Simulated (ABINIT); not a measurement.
# MgO (P6_3mc): a self-consistent loop beyond G0W0, cycle by cycle, part 4 of 4

Wanted: G0W0 and self-consistent gaps of MgO (P6_3mc), with the cost of the cycles.

ABINIT 10.8.3; LDA and many-body steps on it, plane waves. Known limits of the many-body steps: not at the basis limit; coarse k mesh.

So far. Step 20 (QSGW, cycle 6): Against the cycle before, the gap moves by −0.043 eV.

## 23. QSGW, cycle 7

This step: QSGW on LDA, plane waves, norm-conserving pseudopotentials.

Contents of run.abi:

```
acell 3*1.0 Angstrom
rprim 
  3.307786986490 0.000000000027 0.000000000000
  -1.653893493269 2.864627560595 0.000000000000
  0.000000000000 0.000000000000 4.982881670000
ntypat 2
znucl 12 8
natom 4
typat 1 1 2 2
xred 
  0.333333333333 0.666666666667 0.002159740000
  0.666666666667 0.333333333333 0.502159740000
  0.333333333333 0.666666666667 0.402440260000
  0.666666666667 0.333333333333 0.902440260000
pp_dirpath "pseudos"
pseudos "Mg.upf, O.upf"
ecut 38
ngkpt 3 3 2
nshiftk 1
shiftk 0 0 0
kptopt 1
chksymbreak 0
istwfk *1
occopt 1
irdwfk 1
optdriver 4
nband 156
gwcalctyp 28
ecutsigx 38
symsigma 0
nkptgw 6
kptgw 
  0.0000000000 0.0000000000 0.0000000000
  0.3333333333 0.0000000000 0.0000000000
  0.3333333333 0.3333333333 0.0000000000
  0.0000000000 0.0000000000 0.5000000000
  0.3333333333 0.0000000000 0.5000000000
  0.3333333333 0.3333333333 0.5000000000
bdgw 
  11 34
  11 34
  11 34
  11 34
  11 34
  11 34
ecuteps 8.3
irdscr 1
ppmodel 1
irdqps 1
rhoqpmix 0.3
indata_prefix "in"
outdata_prefix "out"
tmpdata_prefix "tmp"
```

Command:

```
$ OMP_NUM_THREADS=1 mpirun -n 4 abinit run.abi > log
```

Output:

```text
.Version 10.8.3 of ABINIT. v10.8.2 released Aug 2026.

 Symmetries : space group P6_3 m c (#186); Bravais hP (primitive hexag.)
[... echo of the input left out ...]
== DATASET  1 ==================================================================
-   mpi_nproc: 4, omp_nthreads: 1 (-1 if OMP is not activated)

--- !DatasetInfo
iteration_state: {dtset: 1, }
dimensions: {natom: 4, nkpt: 6, mband: 156, nsppol: 1, nspinor: 1, nspden: 1, mpw: 3588, }
cutoff_energies: {ecut:  38.0, pawecutdg:  -1.0, }
[...]
.  kptgw no:  4; Maximum DeltaE = (   0.012   0.000) for band index: 15
.  kptgw no:  5; Maximum DeltaE = (  -0.009   0.000) for band index: 19
.  kptgw no:  6; Maximum DeltaE = (  -0.008  -0.000) for band index: 22

== END DATASET(S) ==============================================================
================================================================================

 -outvars: echo values of variables after computation  --------
           etotal      0.0000000000E+00
            nband         156
             nkpt           6
          spgroup         186
 [... the other variables as echoed above ...]

 Calculation completed.
```

Wall time 4 min (4 MPI ranks of Arm Neoverse V1, shared host); peak memory 1.2 GiB; 16 min of CPU time.

This step gave:

```yaml
quasiparticle_gap_on_the_mesh: 7.044 eV
gap_of_the_density_functional_on_the_mesh: 3.379 eV
k_of_the_valence_top: 0, 0, 0
k_of_the_conduction_bottom: 0, 0, 0
least_direct_quasiparticle_gap_on_the_computed_points: 7.044 eV
```

Against the cycle before, the gap moves by −0.024 eV.

## 24. Screening, 3×3×2 mesh, 156 bands, screening to 225.9 eV

This step: RPA screening on LDA, plane waves, norm-conserving pseudopotentials.

Contents of run.abi:

```
acell 3*1.0 Angstrom
rprim 
  3.307786986490 0.000000000027 0.000000000000
  -1.653893493269 2.864627560595 0.000000000000
  0.000000000000 0.000000000000 4.982881670000
ntypat 2
znucl 12 8
natom 4
typat 1 1 2 2
xred 
  0.333333333333 0.666666666667 0.002159740000
  0.666666666667 0.333333333333 0.502159740000
  0.333333333333 0.666666666667 0.402440260000
  0.666666666667 0.333333333333 0.902440260000
pp_dirpath "pseudos"
pseudos "Mg.upf, O.upf"
ecut 38
ngkpt 3 3 2
nshiftk 1
shiftk 0 0 0
kptopt 1
chksymbreak 0
istwfk *1
occopt 1
irdwfk 1
optdriver 3
nband 156
ecuteps 8.3
inclvkb 2
awtr 1
symchi 1
gwcalctyp 28
mbpt_sciss 4.005 eV
nqptdm 1
qptdm 
  0 0 0
indata_prefix "in"
outdata_prefix "out"
tmpdata_prefix "tmp"
```

Output:

```text
.Version 10.8.3 of ABINIT. v10.8.2 released Aug 2026.

 Symmetries : space group P6_3 m c (#186); Bravais hP (primitive hexag.)
[... echo of the input left out ...]
== DATASET  1 ==================================================================
-   mpi_nproc: 4, omp_nthreads: 1 (-1 if OMP is not activated)

--- !DatasetInfo
iteration_state: {dtset: 1, }
dimensions: {natom: 4, nkpt: 6, mband: 156, nsppol: 1, nspinor: 1, nspden: 1, mpw: 3588, }
cutoff_energies: {ecut:  38.0, pawecutdg:  -1.0, }
[...]
[... chi0 elements left out ...]
 For q-point:  0.000010 0.000020 0.000030
  dielectric constant =   2.4918
  dielectric constant without local fields =   2.6466

  Average fulfillment of the sum rule on Im[epsilon] for q-point    1 :     71.39  [%]
[... wings left out ...]
== END DATASET(S) ==============================================================
================================================================================

 -outvars: echo values of variables after computation  --------
           etotal      0.0000000000E+00
            nband         156
             nkpt           6
          spgroup         186
 [... the other variables as echoed above ...]

 Calculation completed.
```

The job ended after 8.7 s (4 MPI ranks; peak memory 0.67 GiB; 34 s of CPU time).

Numbers from this step:

- ε∞ with local fields, on this mesh, along the program's q direction: 2.492
- the same without local fields: 2.647
- plasma frequency: 30.57 eV
- plane waves in the screening matrix: 367

This screening uses the functional's bands under a rigid shift, the mean opening of the cycle before.

## 25. Screening, 3×3×2 mesh, 156 bands, screening to 225.9 eV

This step: RPA screening on LDA from quasiparticle energies and orbitals, plane waves, norm-conserving pseudopotentials.

Changes to run.abi since step 24:

```diff
@@ -31,7 +31,11 @@
 symchi 1
+irdqps 1
 gwcalctyp 28
-mbpt_sciss 4.005 eV
-nqptdm 1
+nqptdm 5
 qptdm 
-  0 0 0
+  0.3333333333 0.0000000000 0.0000000000
+  0.3333333333 0.3333333333 0.0000000000
+  0.0000000000 0.0000000000 0.5000000000
+  0.3333333333 0.0000000000 0.5000000000
+  0.3333333333 0.3333333333 0.5000000000
 indata_prefix "in"
```

Contents of mrgscr.stdin:

```
2
merged
q0_SCR
out_SCR
1
```

Command:

```
$ OMP_NUM_THREADS=1 mpirun -n 4 abinit run.abi > log; mrgscr < mrgscr.stdin
```

Output:

```text
.Version 10.8.3 of ABINIT. v10.8.2 released Aug 2026.

 Symmetries : space group P6_3 m c (#186); Bravais hP (primitive hexag.)
[... echo of the input left out ...]
== DATASET  1 ==================================================================
-   mpi_nproc: 4, omp_nthreads: 1 (-1 if OMP is not activated)

--- !DatasetInfo
iteration_state: {dtset: 1, }
dimensions: {natom: 4, nkpt: 6, mband: 156, nsppol: 1, nspinor: 1, nspden: 1, mpw: 3588, }
cutoff_energies: {ecut:  38.0, pawecutdg:  -1.0, }
[...]
q-point number  1        q = ( 0.333333, 0.000000, 0.000000) [r.l.u.]
--------------------------------------------------------------------------------
[... chi0 elements left out ...]
  Average fulfillment of the sum rule on Im[epsilon] for q-point    2 :     75.92  [%]

--------------------------------------------------------------------------------
  q-point number  2        q = ( 0.333333, 0.333333, 0.000000) [r.l.u.]
--------------------------------------------------------------------------------
[... chi0 elements left out ...]
  Average fulfillment of the sum rule on Im[epsilon] for q-point    3 :     73.02  [%]

 [... 3 further q-points ...]
```

The job ended after 19 s (4 MPI ranks; peak memory 0.76 GiB).

Numbers from this step:

| Property | Result |
| --- | --- |
| plasma frequency | 30.57 eV |
| plane waves in the screening matrix | 367 |

This screening reads the quasiparticle levels of the cycle before.

## 26. QSGW, cycle 8

This step: QSGW on LDA, plane waves, norm-conserving pseudopotentials.

Changes to run.abi since step 25:

```diff
@@ -25,12 +25,10 @@
 irdwfk 1
-optdriver 3
+optdriver 4
 nband 156
-ecuteps 8.3
-inclvkb 2
-awtr 1
-symchi 1
-irdqps 1
 gwcalctyp 28
-nqptdm 5
-qptdm 
+ecutsigx 38
+symsigma 0
+nkptgw 6
+kptgw 
+  0.0000000000 0.0000000000 0.0000000000
   0.3333333333 0.0000000000 0.0000000000
@@ -40,2 +38,14 @@
   0.3333333333 0.3333333333 0.5000000000
+bdgw 
+  11 34
+  11 34
+  11 34
+  11 34
+  11 34
+  11 34
+ecuteps 8.3
+irdscr 1
+ppmodel 1
+irdqps 1
+rhoqpmix 0.3
 indata_prefix "in"
```

Command:

```
$ OMP_NUM_THREADS=1 mpirun -n 4 abinit run.abi > log
```

Output:

```text
.Version 10.8.3 of ABINIT. v10.8.2 released Aug 2026.

 Symmetries : space group P6_3 m c (#186); Bravais hP (primitive hexag.)
[... echo of the input left out ...]
== DATASET  1 ==================================================================
-   mpi_nproc: 4, omp_nthreads: 1 (-1 if OMP is not activated)

--- !DatasetInfo
iteration_state: {dtset: 1, }
dimensions: {natom: 4, nkpt: 6, mband: 156, nsppol: 1, nspinor: 1, nspden: 1, mpw: 3588, }
cutoff_energies: {ecut:  38.0, pawecutdg:  -1.0, }
[...]
.  kptgw no:  4; Maximum DeltaE = (  -0.000  -0.000) for band index: 16
.  kptgw no:  5; Maximum DeltaE = (  -0.007  -0.002) for band index: 19
.  kptgw no:  6; Maximum DeltaE = (  -0.006  -0.000) for band index: 22

== END DATASET(S) ==============================================================
================================================================================

 -outvars: echo values of variables after computation  --------
           etotal      0.0000000000E+00
            nband         156
             nkpt           6
          spgroup         186
 [... the other variables as echoed above ...]

 Calculation completed.
```

The job ended after 3.9 min (4 MPI ranks; peak memory 1.2 GiB).

Numbers from this step:

```
quasiparticle gap on the mesh                         : 7.037 eV
gap of the density functional on the mesh             : 3.379 eV
k of the valence top                                  : 0, 0, 0
k of the conduction bottom                            : 0, 0, 0
least direct quasiparticle gap on the computed points : 7.037 eV
```

Against the cycle before, the gap moves by −0.007 eV.

## 27. The runs together

Times are wall times on 4 MPI ranks of Arm Neoverse V1, shared host, good to a factor of about two. A run's time includes the screening step that it read.

| run | mesh | bands | screening cutoff (eV) | DFT gap (eV) | gap on the mesh (eV) | direct (eV) | ε∞ used | time |
| --- | --- | --- | --- | --- | --- | --- | --- | --- |
| G0W0 | 3×3×2 | 156 | 225.9 | 3.379 | 5.679 | 5.679 | 3.16 | 46 s |
| QSGW, cycle 1 | 3×3×2 | 156 | 225.9 | 3.379 | 6.173 | 6.173 | 3.16 | 4.6 min |
| QSGW, cycle 2 | 3×3×2 | 156 | 225.9 | 3.379 | 6.848 | 6.848 | 2.59 | 4.7 min |
| QSGW, cycle 3 | 3×3×2 | 156 | 225.9 | 3.379 | 7.100 | 7.100 | 2.51 | 4.7 min |
| QSGW, cycle 4 | 3×3×2 | 156 | 225.9 | 3.379 | 7.145 | 7.145 | 2.49 | 4.6 min |
| QSGW, cycle 5 | 3×3×2 | 156 | 225.9 | 3.379 | 7.111 | 7.111 | 2.48 | 4.6 min |
| QSGW, cycle 6 | 3×3×2 | 156 | 225.9 | 3.379 | 7.068 | 7.068 | 2.49 | 4.7 min |
| QSGW, cycle 7 | 3×3×2 | 156 | 225.9 | 3.379 | 7.044 | 7.044 | 2.49 | 4.5 min |
| QSGW, cycle 8 | 3×3×2 | 156 | 225.9 | 3.379 | 7.037 | 7.037 | 2.49 | 4.4 min |

## 28. Outcome

| Quantity | Value |
| --- | --- |
| G0W0 | 5.679 eV |
| QSGW, cycle 1 | 6.173 eV |
| QSGW, cycle 2 | 6.848 eV |
| QSGW, cycle 3 | 7.100 eV |
| QSGW, cycle 4 | 7.145 eV |
| QSGW, cycle 5 | 7.111 eV |
| QSGW, cycle 6 | 7.068 eV |
| QSGW, cycle 7 | 7.044 eV |
| QSGW, cycle 8 | 7.037 eV |
| known limits | not at the basis limit; coarse k mesh |

In words: Only the bands that the input lists are updated; the others, empty or deep, keep the functional's energies or take a rigid shift. QSGW ends at 7.04 eV, +1.36 eV from G0W0, after 8 cycles that took 36 min beside the first screening; the last moved the gap by 0.007 eV. Bands and cutoff are finite, so the gap is not at the basis limit. The miss can reach some tenths of an eV and take either sign; the mesh is an error of its own. The 3×3×2 mesh is coarse for this cell, which bears on the long-range parts of exchange and screening. In the updated screening the q = 0 part is built from Kohn-Sham bands under a rigid shift, the other q from the quasiparticle levels.

[Paths, hosts, dates, memory and timing lines, banners, echoed tables and standing remarks are left out of the program output.]

[Logs are printed without paths, hosts, clocks, repeated set-up lines and the standing remarks that a program may print on its own settings, such as how far it seeks lower states.]

[Runs of the session that timed out or met a known fault of the program may be left out.]

[Hosts, paths, dates, database ids (printed as entryN), source tags and the programs' standing remarks are cut or masked in the printed files.]

[G0W0 gaps are taken among the corrected bands and points alone; a level outside them can change the order at an edge.]

[Where the unnamed code stands beside ABINIT at settings called matched, ABINIT's density can come from a denser mesh and the files from another edition; pairs whose starting gaps differed by over 0.03 eV were left out, so agreement reads better than it is.]
